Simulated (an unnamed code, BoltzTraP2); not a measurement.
## Li2HN: band edges, effective masses and transport

Aim: where do the bands of Li2HN have their extrema, how heavy are electrons and holes, and what Seebeck coefficient follows?

Calculated with the unnamed code; DFT PBEsol, scalar-relativistic, plane waves, PAW.

## 1. The structure

It takes space group Imm2 (No. 44, orthorhombic). Conventional cell: a = 3.546 Å, b = 5.415 Å, c = 3.455 Å, α = 90.00°, β = 90.00°, γ = 90.00°. Nearest to Li lie 1 H at 1.82 Å and 3 N at 2.11 to 2.14 Å. Nearest to H lie 1 N at 1.03 Å and 2 Li at 1.82 Å. Nearest to N lie 1 H at 1.03 Å and 6 Li at 2.11 to 2.14 Å. Farther neighbours and most contacts between anions are not listed.

As a file:

```
Li H N
1.0
    -1.77320    2.70737    1.72757
     1.77320   -2.70737    1.72757
     1.77320    2.70737   -1.72757
Li H N
2 1 1
Cartesian
  0.0000 1.5371 1.8037
  1.7732 1.1703 0.0761
  0.0000 0.0000 0.8206
  0.0000 0.0000 3.2424
```

## 2. A first look on a coarse mesh

A cheap first run: it tells metal from semiconductor and sets the mesh and the occupations of what follows.

input.yaml reads:

```yaml
crystal:
  lattice:
    - [-1.773195, 2.707375, 1.727571]
    - [1.773195, -2.707375, 1.727571]
    - [1.773195, 2.707375, -1.727571]
  atoms:
    - { symbol: Li, position: [0.805913, 0.522038, 0.283875] }
    - { symbol: Li, position: [0.238163, 0.522038, 0.716125] }
    - { symbol: H, position: [0.237489, 0.237489, 0.0] }
    - { symbol: "N", position: [0.938435, 0.938435, 0.0] }
kpoints:
  mp_grid: { grid: [8, 8, 8] }
hamiltonian:
  xc: pbesol
scf:
  occupations: { method: gaussian, width: 0.1 }
output:
  forces: true
  stress: true
  eigenvalues: true
```

Command:

```console
> dft run input.yaml --threads 2 --pin off --max-ram 5120MiB --backend cpu --events-out ev --progress --plain --runs-dir out
```

Numbers of over 12 decimals in the logs are rounded to 6 here.

The program printed:

```text
Engine: dft, aarch64-unknown-linux-gnu
Pseudopotentials: kind: paw
Pseudopotential: Li, paw, valence charge 3, recommended cutoff 420 eV (normal), Li.paw
Pseudopotential: H, paw, valence charge 1, recommended cutoff 420 eV (normal), H.paw
Pseudopotential: N, paw, valence charge 5, recommended cutoff 420 eV (normal), N.paw
Functional definition: PBEsol
  exchange = pbesol_x
  correlation = pbesol_c
Crystal: 4 atoms, lattice volume = 33.174 Å³
Basis set: ecut = 420 eV, 637 PW (Γ), exchange–correlation on 50×50×50 points (8 copies of the dense FFT grid, shifted against one another)
Bands: 10, of which v1, the nominal top of the filled ones, is band 6 counted from 1 (5 counted from 0)
Symmetry: 4 space group operations
Space group: Imm2 (ITA 44), of the structure as read, at distance tolerance 3.2e-5 Å
k-points: 95 of 512 (time reversal used)
Non-local potential: Li, projectors of the file, l = 0: 3, l = 1: 2, l = 2: 1
Non-local potential: H, projectors of the file, l = 0: 2, l = 1: 1
Non-local potential: N, projectors of the file, l = 0: 2, l = 1: 2, l = 2: 1
PAW form: soft (Blöchl's): semilocal exchange-correlation on the pseudo side does not see the compensation charge
PAW frozen core: N, regenerated for the run's functional, and the local potential with it (the file was generated under x = pbe(κ = 0.804, μ = 0.219515), c = pbe(β = 0.066725))
PAW one-centre angular grid: Li, 110 points (default); XC on 64 Gauss nodes
PAW one-centre angular grid: H, 110 points (default); XC on 64 Gauss nodes
PAW one-centre angular grid: N, 110 points (default); XC on 64 Gauss nodes
Initial density: superposition of atomic densities (neutral atoms: chi_scale 0, normalization atom), corrected by the library's trained network
Initial wavefunctions: pseudopotential atomic-orbital guess
Functional: x = pbesol(κ = 0.804, μ = 0.123457), c = pbesol(β = 0.046)
SCF iter   1: F=—  HF=-802.016674 eV  |F-HF|=—  |Δ(HF+E_count)|=         —  Δρ=8.27e-3  dr2=2.44e-2  ethr=1.77e-3  ⟨swp⟩=4.5  Hψ=5298  notcnv=0
preconditioner: auto → none  [insulator: Δε(μ)=2.613 eV  Ē_g=12.784 eV  σ=0.100 eV  W_gap=1.00  n_scr=8 (ndim 8)  ℏωp=18.2 eV  f_vac=0.000  D(μ)=0.00/eV (n_scr^D=0)  ε∞_Penn≈3.0]
SCF iter   2: F=—  HF=-802.010157 eV  |F-HF|=—  |Δ(HF+E_count)|=   6.52e-3  Δρ=3.02e-3  dr2=3.18e-3  ethr=2.04e-4  ⟨swp⟩=1.0  Hψ=1710  notcnv=0
SCF iter   3: F=—  HF=-802.009267 eV  |F-HF|=—  |Δ(HF+E_count)|=   8.89e-4  Δρ=3.56e-4  dr2=1.92e-5  ethr=2.65e-5  ⟨swp⟩=2.5  Hψ=1327  notcnv=0
SCF iter   4: F=—  HF=-802.009255 eV  |F-HF|=—  |Δ(HF+E_count)|=   1.24e-5  Δρ=4.87e-5  dr2=3.74e-7  ethr=1.60e-7  ⟨swp⟩=2.3  Hψ=1336  notcnv=0
iter 5 did not close the SCF: its close was put off for the readings that it lacked (scf_convergence_deferred on its scf_iter line)
SCF iter   5: F=-802.009255 eV  HF=-802.009255 eV  |F-HF|=1.25e-9  |Δ(HF+E_count)|=   2.08e-7  Δρ=5.44e-6  dr2=4.12e-9  ethr=3.12e-9  ⟨swp⟩=2.5  Hψ=1360  notcnv=0
SCF iter   6: F=-802.009255 eV  HF=-802.009255 eV  |F-HF|=2.84e-12  |Δ(HF+E_count)|=   2.23e-9  Δρ=6.61e-7  dr2=9.76e-11  ethr=3.43e-11  ⟨swp⟩=1.9  Hψ=2965  notcnv=0
SCF 1 converged in 6 iterations: F = -802.009255 eV  dr2 = 9.76e-11
  greatest PAW one-centre occupation: 1.000 electrons in one spin orbital (limit 2), on the Li atom at site 1 (counted from 0), in its partial waves of l = 0
SCF converged after 6 iterations
Free energy (F): -802.009255 eV
Harris-Foulkes:  -802.009255 eV  (|F-HF|=2.84e-12)
Internal energy: -802.009255 eV  (E = F + TS)
E sigma→0 (E₀):  -802.009255 eV
Fermi energy:    4.111228 eV
--- Per-component energies (eV) ---
  E_band       = -182.524262
  E_kinetic    = 189.229439
  E_local      = -483.732834  (includes V_loc(G=0)·N_el)
  E_nonlocal   = -18.940419
  E_hartree    = 145.118398
  E_xc         = -90.604308
  E_vxc        = -116.401211  (∫ρ·V_xc dr)
  E_paw        = -161.999045  (= ΣΔE_a)
  E_vpaw       = -42.914814  (= ΣTr[D̂ρ^β])
  E_aug_tail   = -0.001181  (compensation charges beyond the density's cutoff)
  E_ewald      = -381.107403
  E_core_change = 0.028099  (= ΣΔE_core)
  E_smearing   = -0.000000  (= −TS)
  E_closure    = 0.000000  (closes the sum)
  Σ components = -802.009255   (vs F -802.009255, Δ=0.00e0)
--- Forces (eV/Å), atoms counted from 1 ---
  atom   1  Li     0.00000000     0.03970214    -0.02019383
  atom   2  Li    -0.00000000    -0.03970214    -0.02019383
  atom   3  H      0.00000000    -0.00000000     0.18531129
  atom   4  N      0.00000000    -0.00000000    -0.14492731
  max |Σ_I F_I| component: 3.68e-6 eV/Å
--- Stress (GPa, compression-positive) ---
       -1.854625       0.000000       0.000000
        0.000000      -1.346699      -0.000000
        0.000000      -0.000000      -2.201761
  P = ⅓ Tr σ = -1.8010 GPa (-18.010 kbar)
--- Band table (eV; the first three rows and the last of 95) ---
  k-point 0: bands = ["-41.0071", "-40.8448", "-11.2902", "-0.1671", "2.7465", "2.7718", "5.5688", "9.8709", "11.1227", "11.4650"]
  k-point 1: bands = ["-41.0008", "-40.8500", "-11.2578", "-0.1943", "2.1908", "2.6407", "5.9676", "10.0055", "11.0570", "11.8595"]
  k-point 2: bands = ["-40.9834", "-40.8646", "-11.1763", "-0.2551", "1.1489", "2.3898", "6.7017", "10.1408", "11.1619", "11.9059"]
  k-point 94: bands = ["-40.9490", "-40.8938", "-11.0054", "-0.8832", "0.7187", "1.4779", "5.4505", "11.1970", "12.9870", "13.7640"]
```

Run time: 1.2 s. Hardware: 2 threads of Arm Neoverse V2, shared host; peak memory 0.32 GiB; 2.2 s of CPU time.

This step gave:

```
free energy                         : -802.0093 eV
pressure                            : -1.801 GPa
energy per atom                     : -200.5023 eV
volume per atom                     : 8.294 Å³
VBM k                               : 0, 0, 0
CBM k                               : -0.5, -0.5, -0.5
gap on the ground-state mesh        : 2.679 eV
direct gap on the ground-state mesh : 2.797 eV
```

Force by atom:

| atom | x (eV/Å) | y (eV/Å) | z (eV/Å) | size |
| --- | --- | --- | --- | --- |
| Li1 | 0.000 | 0.040 | -0.020 | 0.045 |
| Li2 | 0.000 | -0.040 | -0.020 | 0.045 |
| H3 | 0.000 | 0.000 | 0.185 | 0.185 |
| N4 | 0.000 | 0.000 | -0.145 | 0.145 |

The cell starts stretched (-1.8 GPa), and the mesh shows a gap of 2.68 eV.

## 3. Relaxation

Band edges move by tens of meV for each per cent of volume, so cell and ions are relaxed before anything is read from the bands.

input.yaml, the sections that differ from step 2:

```yaml
kpoints:
  mp_grid: { grid: [10, 10, 10] }
scf:
  occupations: { method: gaussian, width: 0.02 }
output:
  forces: true
  stress: true
  eigenvalues: true
  write_density: true
  write_potential: true
  elf: true
  volumetric_format: npy
relax:
  adjacent_minimum: "off"
  f_tol: 0.005
  max_steps: 80
  cell: { stress_tol: 0.05 }
# crystal, hamiltonian: as in step 2
```

The program printed:

```text
[...]
Crystal: 4 atoms, lattice volume = 33.174 Å³
Basis set: ecut = 420 eV, 637 PW (Γ), exchange–correlation on 50×50×50 points (8 copies of the dense FFT grid, shifted against one another)
Bands: 10, of which v1, the nominal top of the filled ones, is band 6 counted from 1 (5 counted from 0)
Symmetry: 4 space group operations
[...]
k-points: 171 of 1000 (time reversal used)
[...]
SCF iter   1: F=—  HF=-802.016680 eV  |F-HF|=—  |Δ(HF+E_count)|=         —  Δρ=8.27e-3  dr2=2.44e-2  ethr=1.77e-3  ⟨swp⟩=5.0  Hψ=9683  notcnv=0
[...]
SCF iter   6: F=-802.009256 eV  HF=-802.009256 eV  |F-HF|=1.09e-11  |Δ(HF+E_count)|=   2.32e-9  Δρ=5.78e-7  dr2=7.08e-11  ethr=3.48e-11  ⟨swp⟩=4.3  Hψ=7816  notcnv=0
SCF 1 converged in 6 iterations: F = -802.009256 eV  dr2 = 7.08e-11
[...]
relax step   1: F+E_penalty+E_count = -802.00925606 eV  Δ(F+E_penalty+E_count) = +0.000e0 eV  max|allowed force component| = 1.854e-1 eV/Å  Δτ_max = 0.0000 Å  P = -1.801 GPa  Ω = 33.174 Å³  (6 SCF iters, dr2 threshold 1.00e-7 eV, accepted)
Crystal: 4 atoms, lattice volume = 32.480 Å³
Basis set: ecut = 420 eV, 613 PW (Γ), exchange–correlation on 50×50×50 points (8 copies of the dense FFT grid, shifted against one another)
[...]
iter 1 solved again at ethr=4.25e-6 eV; its pass at ethr=3.10e-3 eV (dr2=5.10e-4 eV) is discarded
[...]
SCF iter   6: F=-802.023218 eV  HF=-802.023218 eV  |F-HF|=7.96e-13  |Δ(HF+E_count)|=  9.96e-11  Δρ=1.14e-7  dr2=2.78e-12  ethr=1.00e-12  ⟨swp⟩=3.9  Hψ=7311  notcnv=0
SCF 2 converged in 6 iterations: F = -802.023218 eV  dr2 = 2.78e-12
relax step   2: F+E_penalty+E_count = -802.02321824 eV  Δ(F+E_penalty+E_count) = -1.396e-2 eV  max|allowed force component| = 1.250e-1 eV/Å  Δτ_max = 0.0183 Å  P = -1.078 GPa  Ω = 32.480 Å³  energy of the carried Pulay correction = +1.643e-3 eV  (6 SCF iters, dr2 threshold 4.00e-7 eV, accepted)
Crystal: 4 atoms, lattice volume = 31.016 Å³
Basis set: ecut = 420 eV, 589 PW (Γ), exchange–correlation on 50×50×50 points (8 copies of the dense FFT grid, shifted against one another)
[...]
SCF iter   6: F=-802.040129 eV  HF=-802.040129 eV  |F-HF|=2.30e-11  |Δ(HF+E_count)|=   2.33e-9  Δρ=5.47e-7  dr2=2.93e-11  ethr=9.87e-11  ⟨swp⟩=5.0  Hψ=8518  notcnv=0
SCF 3 converged in 6 iterations: F = -802.040129 eV  dr2 = 2.93e-11
relax step   3: F+E_penalty+E_count = -802.04012866 eV  Δ(F+E_penalty+E_count) = -1.691e-2 eV  max|allowed force component| = 1.480e-1 eV/Å  Δτ_max = 0.0621 Å  P = +0.618 GPa  Ω = 31.016 Å³  energy of the carried Pulay correction = +5.220e-3 eV  (6 SCF iters, dr2 threshold 4.00e-7 eV, accepted)
[...]
relax step   4: F+E_penalty+E_count = -802.03506651 eV  Δ(F+E_penalty+E_count) = +5.062e-3 eV  max|allowed force component| = 7.090e-1 eV/Å  Δτ_max = 0.0449 Å  P = -0.959 GPa  Ω = 30.973 Å³  energy of the carried Pulay correction = +5.330e-3 eV  (6 SCF iters, dr2 threshold 4.00e-7 eV, rejected (line search))
[...]
relax step   5: F+E_penalty+E_count = -802.04262030 eV  Δ(F+E_penalty+E_count) = -2.492e-3 eV  max|allowed force component| = 2.591e-2 eV/Å  Δτ_max = 0.0168 Å  P = +0.073 GPa  Ω = 31.132 Å³  energy of the carried Pulay correction = +4.932e-3 eV  (6 SCF iters, accepted)
[...]
relax step   6: F+E_penalty+E_count = -802.04310627 eV  Δ(F+E_penalty+E_count) = -4.860e-4 eV  max|allowed force component| = 2.394e-3 eV/Å  Δτ_max = 0.0128 Å  P = -0.005 GPa  Ω = 31.091 Å³  energy of the carried Pulay correction = +5.034e-3 eV  (6 SCF iters, accepted)
[...]
relax step   7: F+E_penalty+E_count = -802.04076779 eV  Δ(F+E_penalty+E_count) = +2.338e-3 eV  max|allowed force component| = 4.326e-3 eV/Å  Δτ_max = 0.0000 Å  P = -0.121 GPa  Ω = 31.091 Å³  stress off target by 2.63e-1 GPa  SCF on the basis re-selected at this cell (its energy is not comparable with the rows above)  (6 SCF iters)
[...]
relax step   8: F+E_penalty+E_count = -802.04115527 eV  Δ(F+E_penalty+E_count) = -3.875e-4 eV  max|allowed force component| = 7.418e-3 eV/Å  Δτ_max = 0.0082 Å  P = +0.010 GPa  Ω = 30.966 Å³  energy of the carried Pulay correction = +2.557e-4 eV  (6 SCF iters, dr2 threshold 1.74e-7 eV, accepted)
[...]
relax step   9: F+E_penalty+E_count = -802.04115665 eV  Δ(F+E_penalty+E_count) = -1.382e-6 eV  max|allowed force component| = 9.000e-4 eV/Å  Δτ_max = 0.0007 Å  P = -0.005 GPa  Ω = 30.976 Å³  energy of the carried Pulay correction = +2.407e-4 eV  (6 SCF iters, accepted)
[...]
SCF iter   8: F=-802.040938 eV  HF=-802.040938 eV  |F-HF|=0.00e0  |Δ(HF+E_count)|=  1.14e-13  Δρ=2.70e-10  dr2=8.90e-18  ethr=1.00e-12  ⟨swp⟩=2.0  Hψ=4542  notcnv=0
SCF 10 converged in 8 iterations: F = -802.040938 eV  dr2 = 8.90e-18
relax step  10: F+E_penalty+E_count = -802.04093762 eV  Δ(F+E_penalty+E_count) = +2.190e-4 eV  max|allowed force component| = 9.037e-4 eV/Å  Δτ_max = 0.0000 Å  P = -0.012 GPa  Ω = 30.976 Å³  stress off target by 2.29e-2 GPa  SCF on the basis re-selected at this cell (its energy is not comparable with the rows above)  (8 SCF iters)
[...]
SCF converged after 8 iterations
Free energy (F): -802.040938 eV
[...]
Internal energy: -802.040938 eV  (E = F + TS)
E sigma→0 (E₀):  -802.040938 eV
Fermi energy:    4.586343 eV
[...]
--- Forces (eV/Å), atoms counted from 1 ---
  atom   1  Li     0.00000000    -0.00090371    -0.00008470
  atom   2  Li     0.00000000     0.00090371    -0.00008470
  atom   3  H      0.00000000     0.00000000     0.00002414
  atom   4  N      0.00000000     0.00000000     0.00014529
  max |Σ_I F_I| component: 2.32e-8 eV/Å
--- Stress (GPa, compression-positive) ---
       -0.003783       0.000000       0.000000
        0.000000      -0.009223       0.000000
        0.000000       0.000000      -0.022920
  P = ⅓ Tr σ = -0.0120 GPa (-0.120 kbar)
--- Band table (eV; the first three rows and the last of 171) ---
[...]
--- Relaxed structure (8 steps of the walk, 7 accepted, 2 SCFs on fresh bases) ---
  F+E_penalty+E_count = -802.04093762 eV   max|allowed force component| = 9.037e-4 eV/Å   (the final SCF, on the basis selected at the relaxed cell)
  cell:  # Å, volume = 30.9756 Å³
    - [-1.770238, 2.742845, 1.594876]
    - [1.770238, -2.742845, 1.594876]
    - [1.770238, 2.742845, -1.594876]
  atoms:
    - { symbol: Li, position: [0.793447, 0.501213, 0.292235] }
    - { symbol: Li, position: [0.208978, 0.501213, 0.707765] }
    - { symbol: H, position: [0.271597, 0.271597, 0] }
    - { symbol: N, position: [0.945977, 0.945977, 0] }
```

Run time: 27 s. Hardware: 2 threads; peak memory 0.38 GiB.

The steps of the relaxation:

| step | energy less that of the first step (eV) | largest force component (eV/Å) | pressure (GPa) | volume (Å³) |
| --- | --- | --- | --- | --- |
| 1 | 0.0000 | 0.1854 | -1.80 | 33.17 |
| 2 | -0.0140 | 0.1250 | -1.08 | 32.48 |
| 3 | -0.0309 | 0.1479 | 0.62 | 31.02 |
| 4 | -0.0258 | 0.7090 | -0.96 | 30.97 |
| 5 | -0.0334 | 0.0259 | 0.07 | 31.13 |
| 6 | -0.0338 | 0.0024 | 0.00 | 31.09 |
| 7* | -0.0315 | 0.0043 | -0.12 | 31.09 |
| 8 | -0.0319 | 0.0074 | 0.01 | 30.97 |
| 9 | -0.0319 | 0.0009 | 0.00 | 30.98 |
| 10* | -0.0317 | 0.0009 | -0.01 | 30.98 |

Relaxation steps marked * repeat the geometry before them on a plane-wave basis chosen anew for their cell, so energy and pressure can jump there. Relaxation step 4 was tried and not accepted.

The run keeps the 4 symmetry operations that it works with, so distortions that break them were not tested.

| conventional cell, symmetrised | before | after | change |
| --- | --- | --- | --- |
| a (Å) | 3.546 | 3.540 | -0.2 % |
| b (Å) | 5.415 | 5.486 | +1.3 % |
| c (Å) | 3.455 | 3.190 | -7.7 % |
| volume (Å³/atom) | 8.29 | 7.74 | -6.6 % |

The atoms that moved most (Å, as changes of fractional coordinates times the final cell):

| atom | dx | dy | dz | length |
| --- | --- | --- | --- | --- |
| H3 | 0.000 | 0.000 | 0.109 | 0.109 |
| Li1 | 0.000 | 0.046 | -0.066 | 0.081 |
| Li2 | 0.000 | -0.046 | -0.066 | 0.081 |
| N4 | 0.000 | 0.000 | 0.024 | 0.024 |

Final coordinates:

```
Li H N
1.0
    -1.77024    2.74284    1.59488
     1.77024   -2.74284    1.59488
     1.77024    2.74284   -1.59488
Li H N
2 1 1
Direct
  0.79345 0.50121 0.29223
  0.20898 0.50121 0.70777
  0.27160 0.27160 0.00000
  0.94598 0.94598 0.00000
```

Numbers from this step:

```yaml
free_energy: -802.0409 eV
pressure: -0.01198 GPa
energy_per_atom: -200.5102 eV
volume_per_atom: 7.744 Å³
vbm_k: 0.1, 0.1, -0.1000
cbm_k: 0, -0.5, 0
gap_on_the_ground_state_mesh: 2.970 eV
direct_gap_on_the_ground_state_mesh: 3.500 eV
```

ELF in the bc plane of the conventional cell at fractional x = 0.000, with atoms of Li and H and N within 0.2 Å of it. It is the smooth field of the valence electrons, not physical close to the nuclei.

Ten even steps from '_' (0.03) to '@' (0.96), each cell a mean:
```
::##%%##--__________..++%%%%++
##%%##==______________::**%%%%
**++--..--::______..--::..==**
....__++@@##..____==@@%%..__..
**--__==%%++______::%%**..::++
@@%%--__..__________..__..**@@
@@%%++--______________..==##%%
==####**::__________..==####++
```
Columns run along b (5.5 Å), rows up along c (3.2 Å), edges of the conventional cell, whose origin can differ from the input's. Atoms in or near the plane, at fractional coordinates: Li at (0.29, 0.50), Li at (0.71, 0.50), H at (0.00, 0.27), N at (0.00, 0.95).

Electrostatic potential energy in the bc plane of the conventional cell at fractional x = 0.000, with atoms of Li and H and N within 0.2 Å of it. With pseudopotentials it is smooth inside the atoms' cores, unlike the true potential.

Values in eV, 8 rows by 15 columns, each cell a mean:
```
-50 -31   2   7   6   6   6   6   6   6   6   7   6 -13 -46
-28  -8   5   5   3   3   4   5   5   4   3   4   5   0 -21
  4   5   3  -6 -15 -10   1   4   3  -5 -14 -11   0   5   5
  5   4  -1 -19 -32 -23  -5   3   1 -15 -31 -27  -8   3   5
 -7   1  -1 -16 -26 -18  -2   4   2 -11 -25 -22  -6   1  -3
-40  -6   2  -1  -6  -2   3   5   5   1  -5  -4   2   1 -26
-29  -4   5   5   4   5   6   7   6   5   4   5   5   2 -18
-46 -24   3   7   6   6   7   7   7   6   6   7   6  -8 -41
```
Columns run along b (5.5 Å; values clipped at the 3rd and 97th percentile), rows up along c (3.2 Å), edges of the conventional cell, whose origin can differ from the input's. Atoms in or near the plane, at fractional coordinates: Li at (0.29, 0.50), Li at (0.71, 0.50), H at (0.00, 0.27), N at (0.00, 0.95).

Valence density in the bc plane of the conventional cell at fractional x = 0.000, with atoms of Li and H and N within 0.2 Å of it. It is the smooth field of the valence electrons, not physical close to the nuclei.

Ten even steps from '_' (0.0 e/Å³) to '@' (6.9 e/Å³), each cell a mean:
```
==--..____________________::==
::..______________________..::
________..__________....______
______--@@==______..@@**______
______..**::______..++==______
::__________________________..
::..________________________::
==::______________________..--
```
Columns run along b (5.5 Å), rows up along c (3.2 Å), edges of the conventional cell, whose origin can differ from the input's. Atoms in or near the plane, at fractional coordinates: Li at (0.29, 0.50), Li at (0.71, 0.50), H at (0.00, 0.27), N at (0.00, 0.95).

## 4. Tight relaxation

The runs that follow take small differences, which need a base closer to rest than an ordinary relaxation gives.

input.yaml reads:

```yaml
crystal:
  lattice:
    - [-1.7702379142, 2.7428445539, 1.5948760422]
    - [1.7702379142, -2.7428445539, 1.5948760422]
    - [1.7702379142, 2.7428445539, -1.5948760422]
  atoms:
    - { symbol: Li, position: [0.793447354, 0.5012126782, 0.2922346758] }
    - { symbol: Li, position: [0.2089780024, 0.5012126782, 0.7077653242] }
    - { symbol: H, position: [0.2715972533, 0.2715972533, 0.0] }
    - { symbol: "N", position: [0.9459773903, 0.9459773903, 0.0] }
kpoints:
  mp_grid: { grid: [10, 10, 10] }
hamiltonian:
  xc: pbesol
scf:
  occupations: { method: fixed }
output:
  forces: true
  stress: true
  eigenvalues: true
relax:
  adjacent_minimum: "off"
  f_tol: 0.001
  max_steps: 60
  cell: { stress_tol: 0.01 }
```

The program printed:

```text
[...]
Crystal: 4 atoms, lattice volume = 30.976 Å³
Basis set: ecut = 420 eV, 589 PW (Γ), exchange–correlation on 50×50×50 points (8 copies of the dense FFT grid, shifted against one another)
Bands: 10, of which v1, the nominal top of the filled ones, is band 6 counted from 1 (5 counted from 0)
Symmetry: 4 space group operations
[...]
k-points: 171 of 1000 (time reversal used)
[...]
--- Relaxed structure (3 steps of the walk, 3 accepted, 1 SCFs on fresh bases) ---
[...]
cell:  # Å, volume = 30.9672 Å³
    - [-1.770319, 2.742737, 1.594434]
    - [1.770319, -2.742737, 1.594434]
    - [1.770319, 2.742737, -1.594434]
  atoms:
    - { symbol: Li, position: [0.793391, 0.501169, 0.292222] }
    - { symbol: Li, position: [0.208947, 0.501169, 0.707778] }
    - { symbol: H, position: [0.271684, 0.271684, 0] }
    - { symbol: N, position: [0.945978, 0.945978, 0] }
[key lines of the parts left out:]
SCF converged after 5 iterations
Free energy (F): -802.040938 eV
Fermi energy:    3.102950 eV
P = ⅓ Tr σ = -0.0006 GPa (-0.006 kbar)
```

Elapsed: 9.1 s, on 2 threads; peak memory 0.37 GiB; 18 s of CPU time.

Little changed from the start: no atom moved by 0.005 Å and no cell edge by 0.1 %.

This step gave:

```
pressure                            : -6.49e-4 GPa
volume per atom                     : 7.742 Å³
direct gap on the ground-state mesh : 3.503 eV
```

(Continued in part 2 of 4.)

[Launcher and loader lines and one remark on files are left out of these logs.]

[Logs are printed without paths, hosts, clocks, repeated set-up lines and the standing remarks that a program may print on its own settings, such as how far it seeks lower states.]

[Hosts, paths, dates, database ids (printed as entryN), source tags and the programs' standing remarks are cut or masked in the printed files.]
